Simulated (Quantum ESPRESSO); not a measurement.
**Tuning a hybrid functional on GaSb**

How does the gap of GaSb depend on the share of exact exchange in a hybrid functional?

Program: Quantum ESPRESSO 7.5. Level of theory: DFT PBE, scalar-relativistic, plane waves, PseudoDojo norm-conserving pseudopotentials, table sr-pbe-0.4.1-standard, in the first sound run; inputs show where later runs differ. Results are calculated unless marked as measured.

Report form: the programs' logs are mostly left out.

The database entry behind the starting cell differs from later determinations by our own check (about 0.4 % long), so it need not match the best structure at ambient conditions.

### Step 1. Set-up

It takes space group F-43m (No. 216, cubic). The conventional cell has a = 6.118 Å, b = 6.118 Å, c = 6.118 Å, α = 90.00°, β = 90.00°, γ = 90.00°. Nearest to Ga lie 4 Sb at 2.65 Å. Sb has 4 Ga at 2.65 Å nearest. Farther neighbours are not listed.

### Step 2. Ground state

The semilocal ground state, on a finer mesh, as the point of departure.

scf.in

```
&control
   calculation = 'scf'
   prefix = 'x'
   outdir = './tmp'
   pseudo_dir = './pseudo'
   tprnfor = .true.
   tstress = .true.
/
&system
   ibrav = 0
   nat = 2
   ntyp = 2
   ecutwfc = 80.0
   occupations = 'smearing'
   smearing = 'mv'
   degauss = 0.02
/
&electrons
   conv_thr = 1.0d-12
   mixing_beta = 0.7
   electron_maxstep = 100
/
ATOMIC_SPECIES
 Ga     69.7230  Ga.upf
 Sb    121.7600  Sb.upf
CELL_PARAMETERS angstrom
     0.000000000    3.059000000    3.059000000
     3.059000000    0.000000000    3.059000000
     3.059000000    3.059000000    0.000000000
ATOMIC_POSITIONS crystal
 Ga     0.000000000   0.000000000   0.000000000
 Sb     0.750000000   0.750000000   0.750000000
K_POINTS automatic
 10 10 10 0 0 0
```

Launch:

```bash
$ OMP_NUM_THREADS=1 mpirun -n 4 pw.x -nk 4 -in scf.in > scf.out
```

It took 23 s on 4 MPI ranks of Intel Xeon Platinum 8488C (Sapphire Rapids), shared host; peak memory 0.1 GiB; 90 s of CPU time.

Numbers from this step:

| Item | Value |
| --- | --- |
| free energy | -4556.2479 eV |
| energy per atom | -2278.1240 eV |
| volume per atom | 28.62 Å³ |
| pressure | 2.306 GPa |
| gap on the ground-state mesh | 0 eV |

The run ends at a pressure of 2.31 GPa.

### Step 3. Hybrid run, α = 0.01

A share α of the semilocal exchange (in the screened form, of its short-range part) is replaced by exact exchange; cell, mesh and files are the same in all hybrid runs, which are listed by α.

This step: DFT PBE0-type hybrid, scalar-relativistic, plane waves, PseudoDojo norm-conserving pseudopotentials, table sr-pbe-0.4.1-standard (Quantum ESPRESSO 7.5).

scf.in: that of step 2 with these lines changed.

```diff
@@ -5,4 +5,4 @@
    pseudo_dir = './pseudo'
-   tprnfor = .true.
-   tstress = .true.
+   tprnfor = .false.
+   tstress = .false.
 /
@@ -13,8 +13,14 @@
    ecutwfc = 80.0
+   input_dft = 'pbe0'
    occupations = 'smearing'
-   smearing = 'mv'
-   degauss = 0.02
+   smearing = 'gaussian'
+   degauss = 0.001
+   nqx1 = 4
+   nqx2 = 4
+   nqx3 = 4
+   ecutfock = 120
+   exx_fraction = 0.01
 /
 &electrons
-   conv_thr = 1.0d-12
+   conv_thr = 1.0d-08
    mixing_beta = 0.7
@@ -33,2 +39,2 @@
 K_POINTS automatic
- 10 10 10 0 0 0
+ 4 4 4 0 0 0
```

The job ended after 78 s (4 MPI ranks; peak memory 0.56 GiB).

Numbers from this step:

| Property | Result |
| --- | --- |
| free energy | -4548.5786 eV |
| energy per atom | -2274.2893 eV |
| gap on the mesh of this run | 0.07940 eV |

At α = 0.01 the gap is 0.079 eV.

### Step 4. Hybrid run, α = 0.05

Against step 3, at the same geometry, the exact exchange changes.

scf.in: that of step 3 with these lines changed.

```diff
@@ -21,3 +21,3 @@
    ecutfock = 120
-   exx_fraction = 0.01
+   exx_fraction = 0.05
 /
```

Elapsed: 2.3 min, on 4 MPI ranks; peak memory 0.56 GiB.

At α = 0.05 the gap is 0.275 eV, +196 meV from α = 0.01.

### Step 5. Hybrid run, α = 0.1

The geometry of step 4 again, with the exact exchange changed.

scf.in: that of step 4 with these lines changed.

```diff
@@ -21,3 +21,3 @@
    ecutfock = 120
-   exx_fraction = 0.05
+   exx_fraction = 0.1
 /
```

The job ended after 82 s (4 MPI ranks; peak memory 0.56 GiB).

At α = 0.1 the gap is 0.527 eV, +252 meV from α = 0.05.

### Step 6. Hybrid run, α = 0.15

The geometry of step 5 again, with the exact exchange changed.

scf.in: that of step 5 with these lines changed.

```diff
@@ -21,3 +21,3 @@
    ecutfock = 120
-   exx_fraction = 0.1
+   exx_fraction = 0.15
 /
```

The job ended after 1.7 min (4 MPI ranks; peak memory 0.56 GiB).

At α = 0.15 the gap is 0.786 eV, +259 meV from α = 0.1.

### Step 7. Hybrid run, α = 0.2

The geometry of step 6 again, with the exact exchange changed.

scf.in: that of step 6 with these lines changed.

```diff
@@ -21,3 +21,3 @@
    ecutfock = 120
-   exx_fraction = 0.15
+   exx_fraction = 0.2
 /
```

Wall time 2.4 min (4 MPI ranks); peak memory 0.56 GiB; 9.4 min of CPU time.

At α = 0.2 the gap is 1.051 eV, +265 meV from α = 0.15.

### Step 8. Hybrid run, α = 0.25

Against step 7, at the same geometry, the exact exchange changes.

scf.in: that of step 7 with these lines changed.

```diff
@@ -21,3 +21,3 @@
    ecutfock = 120
-   exx_fraction = 0.2
+   exx_fraction = 0.25
 /
```

It took 2.9 min on 4 MPI ranks; peak memory 0.56 GiB; 12 min of CPU time.

At α = 0.25 the gap is 1.324 eV, +273 meV from α = 0.2.

### Step 9. Hybrid run, α = 0.3

The geometry of step 8 again, with the exact exchange changed.

scf.in: that of step 8 with these lines changed.

```diff
@@ -21,3 +21,3 @@
    ecutfock = 120
-   exx_fraction = 0.25
+   exx_fraction = 0.3
 /
```

Elapsed: 2.3 min, on 4 MPI ranks; peak memory 0.56 GiB; 9.4 min of CPU time.

At α = 0.3 the gap is 1.603 eV, +279 meV from α = 0.25.

### Step 10. Hybrid run, α = 0.35

The geometry of step 9 again, with the exact exchange changed.

scf.in: that of step 9 with these lines changed.

```diff
@@ -21,3 +21,3 @@
    ecutfock = 120
-   exx_fraction = 0.3
+   exx_fraction = 0.35
 /
```

Wall time 2.3 min (4 MPI ranks); peak memory 0.56 GiB; 9 min of CPU time.

At α = 0.35 the gap is 1.888 eV, +285 meV from α = 0.3.

### Step 11. Hybrid run, α = 0.4

The geometry of step 10 again, with the exact exchange changed.

scf.in: that of step 10 with these lines changed.

```diff
@@ -21,3 +21,3 @@
    ecutfock = 120
-   exx_fraction = 0.35
+   exx_fraction = 0.4
 /
```

Run time: 3.3 min. Hardware: 4 MPI ranks; peak memory 0.56 GiB.

At α = 0.4 the gap is 2.179 eV, +291 meV from α = 0.35.

### Step 12. Hybrid run, α = 0.45

Against step 11, at the same geometry, the exact exchange changes.

scf.in: that of step 11 with these lines changed.

```diff
@@ -21,3 +21,3 @@
    ecutfock = 120
-   exx_fraction = 0.4
+   exx_fraction = 0.45
 /
```

It took 2.6 min on 4 MPI ranks; peak memory 0.56 GiB; 10 min of CPU time.

At α = 0.45 the gap is 2.476 eV, +297 meV from α = 0.4.

### Step 13. Results

- α = 0.01: gap 0.079 eV
- α = 0.05: gap 0.275 eV
- α = 0.1: gap 0.527 eV
- α = 0.15: gap 0.786 eV
- α = 0.2: gap 1.051 eV
- α = 0.25: gap 1.324 eV
- α = 0.3: gap 1.603 eV
- α = 0.35: gap 1.888 eV
- α = 0.4: gap 2.179 eV
- α = 0.45: gap 2.476 eV

**Reading.** The gap grows almost linearly with the share α of exact exchange: E_g = -0.01 eV + 5.45 eV · α, with a largest miss of 38 meV. The exchange is unscreened, so its long-range part is mixed in too and converges slowly with the mesh. The gap is read on the 4×4×4 mesh, with exchange summed on 4×4×4 points; an extremum off the mesh would lower it, and a coarse exchange sum shifts gap and slope. Total energies of these runs are not comparable with the semilocal one. The pseudopotentials and their core corrections were made with PBE. Spin–orbit coupling is left out.

[Launcher and loader lines and one remark on files are left out of these logs.]

[Logs are printed without paths, hosts, clocks, repeated set-up lines and the standing remarks that a program may print on its own settings, such as how far it seeks lower states.]

[Hosts, paths, dates, database ids (printed as entryN), source tags and the programs' standing remarks are cut or masked in the printed files.]
